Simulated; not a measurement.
# Charge state −2 of V_Sr in SrCl2 (Fm-3m), part 2 of 2

Aim: the structure, spin and electronic states of V_Sr in SrCl2 (Fm-3m) with charge −2. The model is a cell of 54 host atoms with 1 Sr taken out.

Plane-wave PAW DFT, PBEsol; relaxation and single points of a defect supercell at fixed charge in a uniform background.

So far: The starting structure; Relaxing the atoms, PBEsol.

### Step 3. Single point on the relaxed structure

Level of this step: plane-wave PAW DFT, PBEsol; single point of a charged defect supercell on the structure relaxed with PBEsol.

The relaxed structure is kept and the sampling changed to a 2×2×2 shifted mesh. This run also reports how far each state near the gap is spread.

The sampling is now a 2×2×2 shifted mesh.

qm2.point/input.yaml reads:

```yaml
crystal:
  checkpoint: "../qm2.relax.run"
  host: checkpoint
total_charge: -2
basis:
  ecutwfc: 420
  xc_grid: 2
hamiltonian:
  xc: pbesol
kpoints:
  mp_grid: { grid: [2, 2, 2], shift: [0.5, 0.5, 0.5] }
scf:
  occupations: { method: fermi_dirac, width: 0.01 }
  max_iter: 100
output:
  forces: true
  eigenvalues: true
  charged_corrections:
    epsilon: 3.02
    static_epsilon: 7.8
    defect_position: [0.5, 0.333333, 0.666667]
  eigenstates: { localisation: true }
  populations: true
  band_densities: [{ bands: [v1, v1] }, { bands: [c1, c1] }]
  write_density: true
  write_potential: true
  volumetric_format: npy
checkpoint:
  read: "../qm2.relax.run"
  write: "../qm2.point.run"
  compress: false
  write_wavefunctions: false
  write_every: 100000
```

Started as:

```
$ dft run input.yaml --threads 4 --pin off --max-ram 14131MiB --backend cpu --events-out ev --progress --plain --runs-dir out
```

Numbers of over 12 decimals in the logs are rounded to 6 here.

The log of the run:

```text
[...]
crystal.checkpoint: the structure is that of <dir>, a `relax` run, at its step 6: its result, under pbesol at a charge of -2 e; 53 atoms read, 0 with a starting moment; crystal.structure_sha256 for this input is
[...]
Crystal: 53 atoms, lattice volume = 1483.219 Å³
Basis set: ecut = 420 eV, 29085 PW (Γ), exchange–correlation on 144×200×200 points (8 copies of the dense FFT grid, shifted against one another)
Bands: 265, of which v1, the nominal top of the filled ones, is band 212 counted from 1 (211 counted from 0)
Symmetry: 1 space group operations
[...]
k-points: 4 of 8 (time reversal used)
[...]
iter 1 solved again at ethr=2.07e-7 eV; its pass at ethr=3.10e-3 eV (dr2=8.78e-4 eV) is discarded
[...]
SCF iter   4: F=-97676.222550 eV  HF=-97676.222549 eV  |F-HF|=5.83e-8  |Δ(HF+E_count)|=   3.60e-7  Δρ=8.47e-7  dr2=2.01e-8  ethr=2.36e-11  ⟨swp⟩=13.2  Hψ=8842  notcnv=0
SCF 1 converged in 4 iterations: F = -97676.222550 eV  dr2 = 2.01e-8
[...]
SCF converged after 4 iterations
Free energy (F): -97676.222550 eV
[...]
Internal energy: -97676.222550 eV  (E = F + TS)
E sigma→0 (E₀):  -97676.222550 eV
Fermi energy:    5.823994 eV
[...]
--- Forces (eV/Å), atoms counted from 1 ---
  atom   1  Sr    -0.00072425     0.00014075     0.00029821
  atom   2  Cl     0.00085408     0.00140896     0.00099855
  [... 2 atoms left out ...]
  atom   5  Cl     0.00034193     0.00348141     0.00358990
  [... 1 atom left out ...]
  atom   7  Sr    -0.00011665     0.00009901     0.00149674
  atom   8  Cl     0.00065595     0.00199138     0.00232261
  [... 5 atoms left out ...]
  atom  14  Cl     0.00048722     0.00207508     0.00150524
  [... 3 atoms left out ...]
  atom  18  Cl     0.00061410    -0.00024628     0.00018462
  [... 9 atoms left out ...]
  atom  28  Sr     0.00010267    -0.00153008     0.00100578
  [... 3 atoms left out ...]
  atom  32  Cl     0.00005337    -0.00065999    -0.00053963
  [... 3 atoms left out ...]
  atom  36  Cl    -0.00016015    -0.00224185    -0.00172396
  [... 5 atoms left out ...]
  atom  42  Cl    -0.00006638    -0.00222428    -0.00237906
  [... 1 atom left out ...]
  atom  44  Cl    -0.00124098    -0.00382229    -0.00397781
  [... 9 atoms left out ...]
  max |Σ_I F_I| component: 2.11e-6 eV/Å
--- Charged-cell corrections in eV (Makov–Payne, q = -2.000 e, ε = 3.020 of the electrons, 7.800 with the ions) ---
[...]
E_corr1          = +2.344953  (monopole, q²α_M/2εL)
  F Makov-Payne    = n/a  (the rows are of the electrons' constant alone; dft place-levels tells what screens the charge)
[...]
--- Band table (eV) ---
[...]
[... further k-points left out ...]
--- Löwdin populations: 53 sites ---
  site symbol       q [e]
     0     Sr      8.3682
     1     Cl      7.7254
  [... 2 atoms left out ...]
     4     Cl      7.7269
  [... 1 atom left out ...]
     6     Sr      8.3642
     7     Cl      7.7240
  [... 5 atoms left out ...]
    13     Cl      7.7240
  [... 3 atoms left out ...]
    17     Cl      7.7270
  [... 9 atoms left out ...]
    27     Sr      8.3648
  [... 3 atoms left out ...]
    31     Cl      7.7270
  [... 3 atoms left out ...]
    35     Cl      7.7240
  [... 5 atoms left out ...]
    41     Cl      7.7240
  [... 1 atom left out ...]
    43     Cl      7.7269
  [... 9 atoms left out ...]
  spilling = 0.008959 (of n_electrons = 424.000000)
--- Band densities, each state counted as filled ---
  window                                       electrons  max residual (eV)  cut levels
  bands: [v1, v1]                               2.000000             2.3e-9           0
  bands: [c1, c1]                               2.000000             4.9e-4           0
```

It took 2 min on 4 threads of Arm Neoverse V2, shared host; peak memory 6.4 GiB; 7.6 min of CPU time.

Under PBEsol at a 2×2×2 shifted mesh the largest force component on this structure is 0.00 eV/Å.

States next to the filling edge at the first k-point, on the run's own zero (eigenstates.tsv). The participation number counts the atoms that a state is spread over, of 53; bands count from 0.

| spin | band | energy (eV) | occupation | participation | largest share on | share |
| --- | --- | --- | --- | --- | --- | --- |
| both | 206 | 2.879 | 2.00 | 13.7 | Cl5 | 0.13 |
| both | 207 | 2.903 | 2.00 | 32.5 | Cl8 | 0.05 |
| both | 208 | 3.011 | 2.00 | 7.7 | Cl32 | 0.18 |
| both | 209 | 3.016 | 2.00 | 11.1 | Cl14 | 0.14 |
| both | 210 | 3.031 | 2.00 | 14.6 | Cl5 | 0.10 |
| both | 211 | 3.170 | 2.00 | 14.5 | Cl18 | 0.10 |
| both | 212 | 8.521 | 0.00 | 51.7 | Cl20 | 0.02 |
| both | 213 | 8.677 | 0.00 | 40.4 | Sr4 | 0.06 |
| both | 214 | 8.694 | 0.00 | 36.1 | Sr1 | 0.05 |
| both | 215 | 8.699 | 0.00 | 34.1 | Sr31 | 0.06 |
| both | 216 | 8.805 | 0.00 | 44.5 | Sr16 | 0.05 |

Under PBEsol at the first k-point of a 2×2×2 shifted mesh, the highest filled state is spread over 15 of 53 atoms, and the lowest empty one, 5.35 eV above it, is spread over 52 of 53 atoms.

Löwdin populations of the atoms near the centre, and their excess over far atoms of the same element, which can also hold differences between inequivalent host sites (the log counts sites from 0):

```
atom  distance from the centre (Å)  electrons  excess
 Cl8                          3.15      7.724   0.002
Cl36                          3.15      7.724   0.002
Cl42                          3.15      7.724   0.002
Cl14                          3.15      7.724   0.002
Cl32                          3.17      7.727   0.005
Cl18                          3.18      7.727   0.005
Cl44                          3.20      7.727   0.005
 Cl5                          3.20      7.727   0.005
```

Smooth density of the highest filled band in the bc plane at fractional x = 0.500, through the centre, with atoms of Sr within 0.45 Å of it.

Ten steps, logarithmic in the rise over the least value, from '0' (0.00 × 1e-2 Å⁻³) to '9' (1.11 × 1e-2 Å⁻³), each cell a mean:
```
00012344432100021101111000000000122322222
11000113332100001001344320000000124555311
22100035788630001221145642000000013566521
44313324789862244334313443100000001245422
34347764256652368874432112100112210012211
23247997511221258998533200100012221000100
01115787531000025788641110121001111000121
00000233310000001234421000011000000000011
21000135654200000124554100002200000000002
21011147898631000136788621211210011111001
01001334799862134314789743321011001222100
01221134457763367764256633431133200111100
01355422332331268997511102431256531000000
00245642112100025777520001221246654200000
00012332100000001233322100011124554210000
00000001001221001234443210002221222100000
00000000000111121011122111221110011110000
00000001111000011111345532221000123332100
01110001222100000001356664210000013454310
12332100122100001110024554211122211244320
13566531000000001221000122101234432112210
12456653100000001222100001000134543100001
22223432111220000011100000000012332110002
22111222210121121000000000000000001001221
```
Columns run along b (14.7 Å), rows up along c (14.7 Å). Atoms in or near the plane, at fractional coordinates: Sr at (0.00, 0.00), Sr at (0.00, 0.33), Sr at (0.00, 0.67), Sr at (0.33, 0.00), Sr at (0.33, 0.34), Sr at (0.67, 0.00), Sr at (0.66, 0.34), Sr at (0.66, 0.67).

Smooth density of the lowest empty band in the bc plane at fractional x = 0.500, through the centre, with atoms of Sr within 0.45 Å of it.

Ten steps, logarithmic in the rise over the least value, from '0' (0.12 × 1e-3 Å⁻³) to '9' (3.94 × 1e-3 Å⁻³), each cell a mean:
```
98877654567788887776546788999988764356778
78777765456666777777655678888888876556666
67776654334444567776544556678888776544445
45665543233211245665324554445677654456532
54444322223221002344456677654445444567776
76654333222211111223567777777665446677877
77764322221111111111356777787776545677877
98765310111100001100035668899866543566789
98876531001100001111113567888877654456779
77777754211111111222333467777787765456777
77777665332100122222233345667787765444566
45666544444310023322233454445677654456544
54455334566653222333345666642245545677776
77765456777776555443566777776555456788888
88876546777787776654567777887666546788899
99887644677789887765346778899877633678899
99988764467789987776414667899877764467899
88888875456777787787643566778777776457888
78888765445556677777654455667777766545667
46777654455434456665445665335677654456544
43455445667665444444456777655455445567776
76654456777776666544677888887776456777787
87665246777788777654578889988887546777778
98766424677789987765357889999988643577789
```
Columns run along b (14.7 Å), rows up along c (14.7 Å). Atoms in or near the plane, at fractional coordinates: Sr at (0.00, 0.00), Sr at (0.00, 0.33), Sr at (0.00, 0.67), Sr at (0.33, 0.00), Sr at (0.33, 0.34), Sr at (0.67, 0.00), Sr at (0.66, 0.34), Sr at (0.66, 0.67).

Electrostatic potential energy in the bc plane at fractional x = 0.500, through the centre, with atoms of Sr within 0.45 Å of it. With pseudopotentials it is smooth inside the atoms' cores, unlike the true potential.

Ten even steps from '0' (-103 eV) to '9' (11 eV), each cell a mean:
```
00489999999851016899999998410379999999973
76789999999998767899999999887789999999998
99999999999999999999999999999999999999999
99999999999999999999999999999999999999999
99999999999999999999999999999999999999999
99999999999999999999999999999999999999999
68999999999999999999999986468999999999865
02689999999999999999999984002689999999730
10489999999999999999999997310489999999973
77789999999999999999999999877789999999998
99999999999999999999999999999999999999999
99999999999999999999999999999999999999999
99999999999999999999999999999999999999999
99999999999889999999999998899999999999999
68999999998744689999999985457999999998755
03799999998610048999999984001689999999730
01589999999862126899999998411489999999873
77789999999998778899999999987789999999998
99999999999999999999999999999999999999999
99999999999999999999999999999999999999999
99999999999999999999999999999999999999999
99999999999999999999999999999999999999999
78999999998766789999999986568999999999865
02799999998610158999999984001689999999730
```
Columns run along b (14.7 Å; values clipped at the 3rd and 97th percentile), rows up along c (14.7 Å). Atoms in or near the plane, at fractional coordinates: Sr at (0.00, 0.00), Sr at (0.00, 0.33), Sr at (0.00, 0.67), Sr at (0.33, 0.00), Sr at (0.33, 0.34), Sr at (0.67, 0.00), Sr at (0.66, 0.34), Sr at (0.66, 0.67).

From the caveats of place-levels on the PBEsol run of this state at a 2×2×2 shifted mesh, each cut to its opening words:

- charge −2: it parts from the run at its places by a charge that spreads by about 3.2 Å along one vector (1.4 Å or more is wide), by its potential at epsilon 3.02, taken [...]
- charge −2: its alignment with the host at atomic sites is doubtful: the mean over the far sites moves by -0.0588 eV from their farther parts to their nearer, more than [...]

### Step 4. What came out

| Item | Value |
| --- | --- |
| charge | −2 |
| total moment | none, the run has no spin polarisation |
| energy gained in the first finished relaxation of this state as set up | 1.12 eV, from the randomly displaced start |
| largest displacement from the ideal sites | 0.21 Å |
| atoms nearest to the centre | Cl 3.15, Cl 3.15, Cl 3.15, Cl 3.15, Cl 3.17, Cl 3.18, Cl 3.20, Cl 3.20 Å |
| highest filled state at the first k-point | spread over 15 of 53 atoms |
| lowest empty state at the first k-point | 5.35 eV above it, spread over 52 of 53 atoms |

What this shows: At charge −2 the cell relaxes by 1.12 eV from its start (a figure that depends in part on that start) in its first finished relaxation; after the last one (PBEsol) atoms stand up to 0.21 Å from the ideal sites; at the first k-point the highest filled state is spread over 15 of 53 atoms and the lowest empty one lies 5.35 eV above it. place-levels (PBEsol) holds charge −2 at 0 μB, and puts (−1/−2) at 0.73 eV above the valence top, with a gap of 5.25 eV. The energy fell by 1.125 eV from the randomly displaced start; against the sites as typed, Cl44 ends farthest off, by 0.21 Å, once the mean shift is taken out. Against a neutral run at the same places, place-levels reads the difference in charge as wide (3.16 Å where it is widest against the cell, wide from 1.38 Å); the carrier so read can be that of either run. Limits: PBEsol makes the gap too small and tends to spread out bound carriers.

[Logs are printed without paths, hosts, clocks, repeated set-up lines and the standing remarks that a program may print on its own settings, such as how far it seeks lower states.]

[Hosts, paths, dates, database ids (printed as entryN), source tags and the programs' standing remarks are cut or masked in the printed files.]

[A defect's name tells the site on which it was built; relaxed atoms can leave that site.]

[For some hosts the program warned that the k-mesh of the response run may be too coarse for force constants and the static dielectric constant; such warnings are not shown here.]
